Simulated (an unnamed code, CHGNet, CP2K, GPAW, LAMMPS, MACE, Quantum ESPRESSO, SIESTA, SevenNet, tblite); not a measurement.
**GPAW runs on water on Al(100) at 300 K (96 atoms)**

Wanted: GPAW inputs and outputs for water on Al(100) at 300 K (96 atoms), checked against a plane-wave reference.

Main program and level: GPAW 26.7.0; the method is named at each step.

### 1. The starting structure

The cell holds 96 atoms: 36 Al, 20 O and 40 H. Cell: a = 8.591 Å, b = 8.591 Å, c = 16.805 Å, α = 90.0°, β = 90.0°, γ = 90.0°. It derives from Al (Al(100), 4 layers of 3 x 3 atoms, a = 4.05 A). 20 H2O placed at random, at 0.997 g/cm³, on a fixed slab of Al(100), 4 layers of 3 x 3 atoms, a = 4.05 Å, filling the gap to the slab's periodic image; overlaps pushed apart, then 10 ps at 400 K with 12-6 metals of Heinz, Vaia, Farmer and Naik (J. Phys. Chem. C 112, 17281 (2008)); SPC/E water (Berendsen, Grigera and Straatsma, J. Phys. Chem. 91, 6269 (1987)). Snapshot after 20 ps at 300 K and fixed volume. Regions: solid, 36 atoms (36 Al); liquid, 60 atoms (20 O and 40 H). The structure's axis is c.

The yardstick, on the same geometry:

```
method                 : Kohn-Sham DFT, PBE, PAW, plane waves (unnamed code); cutoff 420 eV, Γ point, fermi-dirac smearing of 0.05 eV; PAW set soft_2
r.m.s. force component : 0.5394 eV/Å
longest force          : 1.726 eV/Å
pressure               : -0.3417 GPa
SCF cycles             : 14
time                   : 7.2 s on 8 threads of Arm Neoverse V2, shared host
CPU time               : 46 s
```

### 2. PBE, LCAO dzp, h 0.18 Å

Method: Kohn-Sham DFT, PBE, PAW, atomic orbitals (dzp).

run.py reads:

```python
import numpy as np
from ase.io import read
from gpaw import GPAW, FermiDirac
from ase.parallel import parprint as print

atoms = read("structure.xyz")
atoms.calc = GPAW(
    mode="lcao",
    basis="dzp",
    h=0.18,
    xc="PBE",
    kpts={"size": (1, 1, 1), "gamma": True},
    occupations=FermiDirac(0.05),
    maxiter=200,
    symmetry={"point_group": False},
    txt="gpaw.txt",
)
energy = atoms.get_potential_energy(force_consistent=True)
forces = atoms.get_forces()
print(f"energy {energy:.6f} eV")
print("forces (eV/A)")
for i, (a, f) in enumerate(zip(atoms, forces)):
    print(f"{i:4d} {a.symbol:2s} {f[0]:10.5f} {f[1]:10.5f} {f[2]:10.5f}")
print(f"Fermi level {atoms.calc.get_fermi_level():.4f} eV")
for k in range(len(atoms.calc.get_ibz_k_points())):
    for s in range(atoms.calc.get_number_of_spins()):
        e = atoms.calc.get_eigenvalues(kpt=k, spin=s)
        n = np.searchsorted(e, atoms.calc.get_fermi_level())
        print(f"k {k} spin {s} levels about the Fermi level:", np.round(e[max(n - 6, 0):n], 4).tolist(), "|", np.round(e[n:n + 6], 4).tolist())
```

structure.xyz reads:

```xyz
96
Lattice="8.59135 0.00000 0.00000 0.00000 8.59135 0.00000 0.00000 0.00000 16.80510" Properties=species:S:1:pos:R:3 pbc="T T T"
Al 1.43192 1.43192 0.00000
Al 4.29568 1.43192 0.00000
Al 7.15952 1.43192 0.00000
Al 1.43192 4.29568 0.00000
Al 4.29568 4.29568 0.00000
Al 7.15952 4.29568 0.00000
Al 1.43192 7.15952 0.00000
Al 4.29568 7.15952 0.00000
Al 7.15952 7.15952 0.00000
Al 0.00000 0.00000 2.02501
Al 2.86384 0.00000 2.02501
Al 5.72760 0.00000 2.02501
Al 0.00000 2.86384 2.02501
Al 2.86384 2.86384 2.02501
Al 5.72760 2.86384 2.02501
Al 0.00000 5.72760 2.02501
Al 2.86384 5.72760 2.02501
Al 5.72760 5.72760 2.02501
Al 1.43192 1.43192 4.05003
Al 4.29568 1.43192 4.05003
Al 7.15952 1.43192 4.05003
Al 1.43192 4.29568 4.05003
Al 4.29568 4.29568 4.05003
Al 7.15952 4.29568 4.05003
Al 1.43192 7.15952 4.05003
Al 4.29568 7.15952 4.05003
Al 7.15952 7.15952 4.05003
Al 0.00000 0.00000 6.07504
Al 2.86384 0.00000 6.07504
Al 5.72760 0.00000 6.07504
Al 0.00000 2.86384 6.07504
Al 2.86384 2.86384 6.07504
Al 5.72760 2.86384 6.07504
Al 0.00000 5.72760 6.07504
Al 2.86384 5.72760 6.07504
Al 5.72760 5.72760 6.07504
O 5.60818 0.21831 14.10049
H 6.60202 0.12930 14.16620
H 5.35679 1.18535 14.13981
O 3.00998 2.83858 14.31156
H 2.82338 1.89628 14.58935
H 3.98312 3.03498 14.43155
O 1.14557 3.53242 8.83478
H 0.46325 3.80141 8.15484
H 1.12126 2.54020 8.95678
O 6.47668 4.29817 8.64656
H 5.53833 4.01388 8.84335
H 6.56130 5.28531 8.78235
O 4.34714 6.73674 8.91040
H 4.34087 5.79813 8.56556
H 5.28944 7.06793 8.95846
O 5.92717 3.07089 14.40516
H 6.91672 2.94778 14.47944
H 5.71050 4.04696 14.42163
O 2.30179 5.34708 14.00739
H 2.34578 4.40049 14.32685
[... 36 atom lines left out ...]
H 4.38425 5.98516 14.42970
O 1.31516 0.67949 8.88973
H 0.33042 0.85312 8.89813
H 1.47952 8.28627 8.82957
```

Launch:

```bash
$ OMP_NUM_THREADS=1 mpirun -np 2 gpaw python run.py > output.txt
```

Log:

```text
energy -388.055657 eV
forces (eV/A)
   0 Al   -0.08604   -0.03892    1.17797
   1 Al    0.03933   -0.18809    1.27517
   2 Al    0.15019   -0.23900    1.22995
   3 Al    0.01297    0.04914    1.30428
   4 Al   -0.07977   -0.04240    1.36196
   5 Al    0.05202    0.19647    1.36352
   6 Al    0.11135   -0.06825    0.71921
   7 Al   -0.19746    0.09677    1.25956
   8 Al    0.28478    0.00032    1.09760
   9 Al   -0.02687   -0.00993   -0.55431
  10 Al    0.10532   -0.07177   -0.57142
  11 Al   -0.11685    0.03212   -0.57173
  12 Al    0.02691    0.01100   -0.65262
  13 Al    0.01579   -0.01162   -0.57793
  14 Al   -0.03432   -0.01934   -0.60856
  15 Al    0.00375   -0.04272   -0.59277
  16 Al   -0.00967    0.02203   -0.59097
  17 Al    0.01015   -0.01117   -0.57109
  18 Al    0.07692   -0.06065    0.67202
  19 Al   -0.04336    0.04646    0.56478
  20 Al   -0.05642    0.03625    0.56553
  21 Al    0.01594    0.01260    0.56883
  22 Al    0.03075   -0.01433    0.59575
  23 Al   -0.01833    0.06546    0.65742
[...]
88 H    -0.26245    0.45691   -0.46040
  89 H    -0.06177    0.28460    0.06862
  90 O     0.00449   -0.60570   -0.25021
  91 H    -0.75712    0.16175   -0.30209
  92 H     0.08921    0.38054   -0.26023
  93 O     0.21502    0.78556    0.53013
  94 H     0.13742   -0.27638   -0.34994
  95 H    -0.57064   -0.26907    0.03988
Fermi level 3.6754 eV
k 0 spin 0 levels about the Fermi level: [3.3516, 3.3694, 3.5371, 3.5442, 3.5497, 3.5583] | [3.7185, 3.7329, 3.7432, 3.7474, 3.7538, 3.7661]
```

gpaw.txt:

```text
Input parameters:
  mode=LCAO(),
  basis={'default': 'dzp'},
  h=0.18,
  kpts=MonkhorstPack(size=(1, 1, 1), gamma=True),
  maxiter=200,
  occupations=Occupations(name='fermi-dirac', width=0.05, fixmagmom=False),
  symmetry=Symmetry(point_group=False),
  xc=XC(name='PBE')
Unit cell  # Å
| periodic |        x |        y |         z |   lengths |    angles |
|----------|----------|----------|-----------|-----------|-----------|
|      yes | 8.591350 | 0.000000 |  0.000000 |  8.591350 | 90.000000 |
|      yes | 0.000000 | 8.591350 |  0.000000 |  8.591350 | 90.000000 |
|      yes | 0.000000 | 0.000000 | 16.805100 | 16.805100 | 90.000000 |
Number of symmetries: 1
Symmetry operations  # r_c * U_cc + t_c -> r_c
|   | kind |            matrix            |
|---|------|------------------------------|
| 0 |  E   |  1, 0, 0,  0, 1, 0,  0, 0, 1 |
BZ-sampling:
  Number of BZ points: 1
  Number of IBZ points: 1
  Monkhorst-Pack size: [1, 1, 1]
  Monkhorst-Pack shift: [0, 0, 0]
[... lines left out ...]
      Number of RI-basis functions 0
Reference energy: -279039.890048  # eV
eigensolver:
density mixing:
  MSR1-Mixer
occupation numbers:
  Fermi-Dirac:
    width: 0.0500  # eV
FastPoissonSolver using
    Stencil: 6*3+1=19 point O(h^6) finite-difference Laplacian
xc functional:
  name: PBE with 2 nearest neighbor stencil
interpolation: tri-quintic # 5. degree polynomial
convergence criteria:
- Maximum [total energy] change in last 3 cyles: 0.0005 eV / valence electron
- Maximum integral of absolute [dens]ity change: 0.0001 electrons / valence electron
- Maximum integral of absolute [eigenst]ate change: 4e-08 eV^2 / valence electron
maximum number of iterations: 200
SCF iterations
|iter     |      energy | eigst |  dens |
|---------|-------------|-------|-------|
|iter:   1| -402.859008 |      c|       |
|iter:   2| -398.721637 |      c| -0.82 |
|iter:   3| -438.751275 |      c| -0.87 |
|iter:   4| -399.714718 |      c| -0.81 |
[...]
|iter:   9| -387.894341 |      c| -1.90 |
|iter:  10| -387.855069 |      c| -2.19 |
|iter:  11| -387.845194c|      c| -2.47 |
|iter:  12| -387.842133c|      c| -2.76 |
|iter:  13| -387.841449c|      c| -2.96 |
|iter:  14| -387.840432c|      c| -3.30 |
|iter:  15| -387.839956c|      c| -3.62 |
|iter:  16| -387.840105c|      c| -4.03c|
Converged in 16 steps
Energy contributions relative to reference atoms: (reference = -279039.890048)
Energy contributions:
  Kinetic:         358.044411
  Coulomb:        -312.418668
  Zero:              3.835953
  External:          0.000000
  Xc:             -437.086249
  Entropy:          -0.431104
  Spinorbit:         0.000000
  ----------------------------
  Free energy:    -388.055657
  Extrapolated:   -387.840105
dipole moment: (-72.200358, -116.451180, -261.020967)  # |e|*Ang
Fermi level: 3.675
Eigenvalues  # (at kpt = [0.000, 0.000, 0.000])
| band index |      eig [eV] | occ [0-2] |
|------------|---------------|-----------|
|          0 |       -19.341 |     2.000 |
|        ... |               |           |
|        125 |         3.192 |     2.000 |
|        126 |         3.285 |     1.999 |
[...]
|        140 |         3.877 |     0.035 |
|        ... |               |           |
|        164 |         7.023 |     0.000 |
Gap: 0.160 eV
Transition (v -> c):
  (s=0, k=0, n=132, [0.00, 0.00, 0.00]) -> (s=0, k=0, n=133, [0.00, 0.00, 0.00])
No difference between direct/indirect transitions
```

Banners, paths, timers and routine set-up lines are dropped from the logs unmarked, and long logs keep their key lines alone; longer cuts are marked.

Compared with the plane-wave run:

| Item | Value |
| --- | --- |
| r.m.s. force component | 0.4527 eV/Å |
| r.m.s. difference of force components | 310.5 meV/Å |
| longest difference of force vectors | 881.5 meV/Å |
| force difference over r.m.s. force | 57.56 % |
| slope of forces against the reference's | 0.6865 |
| correlation of force components | 0.818 |

This run lies far from the reference in forces at the same functional.

Length of the force difference by element (eV/Å):

```
element  atoms   mean  most
     Al     36  0.079  0.16
      H     40   0.62  0.70
      O     20   0.77  0.88
```

The surroundings of O88, which bears the longest force, nearest first, numbered as they follow in the input and with coordinates relative to it.

```
atom      x      y      z  distance (Å)  bonds     Fx     Fy  Fz (eV/Å)
 O88   0.00   0.00   0.00          0.00      2   0.32  -0.85       1.39
 H89  -0.25   0.05   0.97          1.00      1  -0.26   0.46      -0.46
 H90  -0.26   0.85  -0.45          1.00      1  -0.06   0.28       0.07
 H95   1.63  -0.55   0.40          1.77      1   0.14  -0.28      -0.35
 H69   0.04  -1.98   0.09          1.98      1  -0.14  -0.38       0.24
 H45   2.42   1.13   0.46          2.72      1  -0.05   0.45      -0.24
 O94   2.62  -0.73   0.39          2.74      2   0.22   0.79       0.53
 O67  -0.22  -2.80   0.59          2.87      2  -0.68  -0.26      -0.50
 H44   1.77   2.40  -0.34          3.00      1  -0.09  -0.31      -0.05
```

Atoms are counted from 1 here, from 0 in the log.

Forces lie 58 % from the reference's.

### 3. PBE, LCAO dzp, h 0.18 Å, other mixer settings

Method: Kohn-Sham DFT, PBE, PAW, atomic orbitals (dzp).

Edit run.py of step 2 so:

```diff
@@ -2,3 +2,3 @@
 from ase.io import read
-from gpaw import GPAW, FermiDirac
+from gpaw import GPAW, FermiDirac, Mixer
 from ase.parallel import parprint as print
@@ -13,2 +13,3 @@
     occupations=FermiDirac(0.05),
+    mixer=Mixer(0.03, 7, 100),
     maxiter=200,
```

structure.xyz is that of step 2.

Log:

```text
energy -388.055655 eV
forces (eV/A)
   0 Al   -0.08582   -0.03891    1.17960
   1 Al    0.03811   -0.18843    1.27759
   2 Al    0.15175   -0.23963    1.23364
   3 Al    0.01368    0.04958    1.30689
   4 Al   -0.08231   -0.04088    1.36060
   5 Al    0.05396    0.19702    1.36434
   6 Al    0.11145   -0.06833    0.72074
   7 Al   -0.19856    0.09658    1.26395
   8 Al    0.28586    0.00129    1.09856
   9 Al   -0.02842   -0.00905   -0.55404
  10 Al    0.10661   -0.07211   -0.57171
  11 Al   -0.11705    0.03104   -0.57242
  12 Al    0.02859    0.01037   -0.65449
  13 Al    0.01514   -0.01075   -0.58022
  14 Al   -0.03506   -0.02033   -0.61021
  15 Al    0.00415   -0.04199   -0.59409
  16 Al   -0.00860    0.02209   -0.59318
  17 Al    0.00813   -0.00821   -0.57318
  18 Al    0.07667   -0.06205    0.67027
  19 Al   -0.04417    0.04433    0.56372
  20 Al   -0.05530    0.03333    0.56420
  21 Al    0.01736    0.01296    0.56630
  22 Al    0.02861   -0.01340    0.59321
  23 Al   -0.01762    0.06572    0.65535
[...]
88 H    -0.26352    0.45746   -0.46037
  89 H    -0.06185    0.28574    0.06829
  90 O     0.00772   -0.60848   -0.25117
  91 H    -0.75775    0.16338   -0.30162
  92 H     0.08683    0.38042   -0.25947
  93 O     0.21982    0.78773    0.53239
  94 H     0.13646   -0.27626   -0.35108
  95 H    -0.57135   -0.27002    0.03934
Fermi level 3.6755 eV
k 0 spin 0 levels about the Fermi level: [3.3516, 3.3694, 3.5373, 3.5443, 3.5499, 3.5583] | [3.7186, 3.7331, 3.7432, 3.7475, 3.7539, 3.7663]
```

gpaw.txt:

```text
Input parameters:
  mode=LCAO(),
  basis={'default': 'dzp'},
  h=0.18,
  kpts=MonkhorstPack(size=(1, 1, 1), gamma=True),
  maxiter=200,
  mixer=Pulay(name='pulay', nmaxold=7, beta=0.03, weight=100, sigma=0.015, g_ss=None),
  occupations=Occupations(name='fermi-dirac', width=0.05, fixmagmom=False),
  symmetry=Symmetry(point_group=False),
  xc=XC(name='PBE')
Unit cell  # Å
[... lines left out ...]
  Fermi-Dirac:
[... lines left out ...]
convergence criteria:
- Maximum [total energy] change in last 3 cyles: 0.0005 eV / valence electron
[... lines left out ...]
Converged in 22 steps
[... lines left out ...]
  Coulomb:        -312.466663
  Zero:              3.864577
  External:          0.000000
  Xc:             -437.095556
  Entropy:          -0.431153
  Spinorbit:         0.000000
  ----------------------------
  Free energy:    -388.055655
  Extrapolated:   -387.840078
dipole moment: (-72.200047, -116.452147, -261.022031)  # |e|*Ang
Fermi level: 3.675
Eigenvalues  # (at kpt = [0.000, 0.000, 0.000])
| band index |      eig [eV] | occ [0-2] |
|------------|---------------|-----------|
|          0 |       -19.340 |     2.000 |
|        ... |               |           |
|        125 |         3.192 |     2.000 |
|        126 |         3.285 |     1.999 |
[...]
|        140 |         3.877 |     0.035 |
|        ... |               |           |
|        164 |         7.023 |     0.000 |
Gap: 0.160 eV
Transition (v -> c):
  (s=0, k=0, n=132, [0.00, 0.00, 0.00]) -> (s=0, k=0, n=133, [0.00, 0.00, 0.00])
No difference between direct/indirect transitions
```

Compared with the plane-wave run:

```
r.m.s. force component                          : 0.4534 eV/Å
r.m.s. difference of force components           : 311.4 meV/Å
longest difference of force vectors             : 883.3 meV/Å
force difference over r.m.s. force              : 57.73 %
slope of forces against the reference's         : 0.6867
correlation of force components                 : 0.8169
energy less the same-level run's                : 0 meV/atom
r.m.s. force difference from the same-level run : 1.661 meV/Å
```

This run lies far from the reference in forces at the same functional.

Against the first run (58 %), the force difference from the reference is 58 %: another solver or mixer reaches the same state.

### 4. PBE, LCAO szp(dzp), h 0.18 Å

Method: Kohn-Sham DFT, PBE, PAW, atomic orbitals (szp(dzp)).

Edit run.py of step 3 so:

```diff
@@ -2,4 +2,3 @@
 from ase.io import read
-from gpaw import GPAW, FermiDirac, Mixer
-from ase.parallel import parprint as print
+from gpaw import GPAW, FermiDirac
 
@@ -8,3 +7,3 @@
     mode="lcao",
-    basis="dzp",
+    basis="szp(dzp)",
     h=0.18,
@@ -13,3 +12,2 @@
     occupations=FermiDirac(0.05),
-    mixer=Mixer(0.03, 7, 100),
     maxiter=200,
```

structure.xyz is that of step 3.

Launch:

```bash
$ OMP_NUM_THREADS=1 python run.py > output.txt
```

Log:

```text
energy -357.806483 eV
forces (eV/A)
   0 Al   -0.07621   -0.01126    1.00063
   1 Al    0.05916   -0.17551    1.13256
   2 Al    0.14448   -0.25864    0.98331
   3 Al    0.03443    0.04069    1.11201
   4 Al   -0.07632   -0.07552    1.16591
   5 Al    0.01182    0.17204    1.18713
   6 Al    0.13220   -0.07677    0.52605
   7 Al   -0.11979    0.06704    1.02591
   8 Al    0.27641   -0.01337    0.92385
   9 Al   -0.01746   -0.00915   -0.56910
  10 Al    0.09021   -0.07082   -0.57853
  11 Al   -0.12011    0.03026   -0.57083
  12 Al    0.02887   -0.00099   -0.65712
  13 Al    0.00462   -0.01620   -0.59283
  14 Al   -0.03748   -0.02177   -0.62601
  15 Al    0.00866   -0.03975   -0.60046
  16 Al   -0.01940    0.02630   -0.59845
  17 Al    0.00856   -0.00914   -0.57432
  18 Al    0.07617   -0.06323    0.67723
  19 Al   -0.03409    0.04483    0.56312
  20 Al   -0.06389    0.04350    0.57568
  21 Al    0.01748    0.00996    0.56260
  22 Al    0.04541   -0.01381    0.59922
  23 Al   -0.03367    0.06029    0.65012
[...]
88 H    -0.63392    0.47933    1.15465
  89 H    -0.46384    1.77918   -0.58496
  90 O     1.49685   -1.99718    0.38296
  91 H    -0.51225    1.99562   -0.54890
  92 H    -1.68945   -0.00057   -0.41661
  93 O     1.59838    2.35437    0.44458
  94 H    -1.62477    0.08485   -0.34970
  95 H    -0.26313   -2.15686   -0.03932
Fermi level 3.6899 eV
k 0 spin 0 levels about the Fermi level: [3.379, 3.3998, 3.5254, 3.5357, 3.5411, 3.5513] | [3.7434, 3.7517, 3.7564, 3.7599, 3.7674, 3.7989]
```

gpaw.txt:

```text
Input parameters:
  mode=LCAO(),
  basis={'default': 'szp(dzp)'},
  h=0.18,
  kpts=MonkhorstPack(size=(1, 1, 1), gamma=True),
  maxiter=200,
  occupations=Occupations(name='fermi-dirac', width=0.05, fixmagmom=False),
  symmetry=Symmetry(point_group=False),
  xc=XC(name='PBE')
Unit cell  # Å
| periodic |        x |        y |         z |   lengths |    angles |
[... lines left out ...]
  Fermi-Dirac:
[... lines left out ...]
convergence criteria:
- Maximum [total energy] change in last 3 cyles: 0.0005 eV / valence electron
[... lines left out ...]
Converged in 17 steps
[... lines left out ...]
  Free energy:    -357.806483
  Extrapolated:   -357.614381
dipole moment: (-72.346746, -116.077690, -261.177609)  # |e|*Ang
Fermi level: 3.690
Eigenvalues  # (at kpt = [0.000, 0.000, 0.000])
| band index |      eig [eV] | occ [0-2] |
|------------|---------------|-----------|
|          0 |       -19.316 |     2.000 |
|        ... |               |           |
|        125 |         3.202 |     2.000 |
|        126 |         3.304 |     1.999 |
[...]
|        140 |         3.925 |     0.018 |
|        ... |               |           |
|        164 |         7.121 |     0.000 |
Gap: 0.192 eV
Transition (v -> c):
  (s=0, k=0, n=132, [0.00, 0.00, 0.00]) -> (s=0, k=0, n=133, [0.00, 0.00, 0.00])
No difference between direct/indirect transitions
```

Compared with the plane-wave run:

```yaml
r_m_s_force_component: 1.036 eV/Å
r_m_s_difference_of_force_components: 1219 meV/Å
longest_difference_of_force_vectors: 3344 meV/Å
force_difference_over_r_m_s_force: 226.1 %
slope_of_forces_against_the_reference_s: -0.2104
correlation_of_force_components: -0.1095
```

This is a coarse setting, run to see what it loses.

Against the first run (58 %), the force difference from the reference is 226 %, with 664 basis functions against 928: the smaller basis costs accuracy.

(Continued in part 2 of 2.)

[Also dropped from logs without a mark: logging warnings of Python, and SIESTA's first energy breakdown and zero terms.]

[Logs are printed without paths, hosts, clocks, repeated set-up lines and the standing remarks that a program may print on its own settings, such as how far it seeks lower states.]

[Hosts, paths, dates, database ids (printed as entryN), source tags and the programs' standing remarks are cut or masked in the printed files.]

[This study's Quantum ESPRESSO runs used version 7.5.]
